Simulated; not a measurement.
An input for the program (NaNbO3 (R-3)):

```yaml
crystal:
  lattice:
    - [2.6675, 1.5400818431, 5.2036666667]
    - [-2.6675, 1.5400818431, 5.2036666667]
    - [0.0, -3.0801636861, 5.2036666667]
  atoms:
    - { symbol: Na, position: [0.3582440726, 0.3582440726, 0.3582440726] }
    - { symbol: Na, position: [0.6417559274, 0.6417559274, 0.6417559274] }
    - { symbol: Nb, position: [0.149572231, 0.149572231, 0.149572231] }
    - { symbol: Nb, position: [0.850427769, 0.850427769, 0.850427769] }
    - { symbol: O, position: [0.5598637174, 0.9713129731, 0.1832226027] }
    - { symbol: O, position: [0.1832226027, 0.5598637174, 0.9713129731] }
    - { symbol: O, position: [0.9713129731, 0.1832226027, 0.5598637174] }
    - { symbol: O, position: [0.4401362826, 0.0286870269, 0.8167773973] }
    - { symbol: O, position: [0.8167773973, 0.4401362826, 0.0286870269] }
    - { symbol: O, position: [0.0286870269, 0.8167773973, 0.4401362826] }
kpoints:
  mp_grid: { grid: [4, 4, 4] }
hamiltonian:
  xc: lda
scf:
  occupations: { method: fixed }
gw:
  n_empty_bands: 291
  ecut_chi: 100
  qp_bands: [v3, c3]
  qp_kpoints: band_edges
  screening: { model: godby_needs }
  plasmon_pole_fit_frequency: 40
```

```sh
dft run input.yaml --threads 3 --pin off --max-ram 92160MiB --backend cuda --events-out ev --progress --plain --runs-dir out --devices 1 --max-vram 13GiB
```

Question: Estimate wall time and host memory on 1 × NVIDIA H100 80GB HBM3 (shared by 6 runs) with 3 threads of AMD EPYC 7R13 (Zen 3), shared host.

It took 56 s; on shared hardware allow 28 s to 1.9 min. Peak host memory was 2.0 GiB. The sizes that set the cost: 2489 plane waves a state, 14 irreducible k points, 331 bands summed, 285 plane waves in the screening and 7 SCF cycles.

The screening grows as filled bands × empty bands × pairs of k points, times the square of the screening basis for the matrix.

[Paths, hosts, dates, memory and timing lines, banners, echoed tables and standing remarks are left out of the program output.]

[Logs are printed without paths, hosts, clocks, repeated set-up lines and the standing remarks that a program may print on its own settings, such as how far it seeks lower states.]

[Runs of the session that timed out or met a known fault of the program may be left out.]

[Cells called generated may have been cut or substituted from an entry of the Crystallography Open Database or the Materials Project.]

[Hosts, paths, dates, database ids (printed as entryN), source tags and the programs' standing remarks are cut or masked in the printed files.]
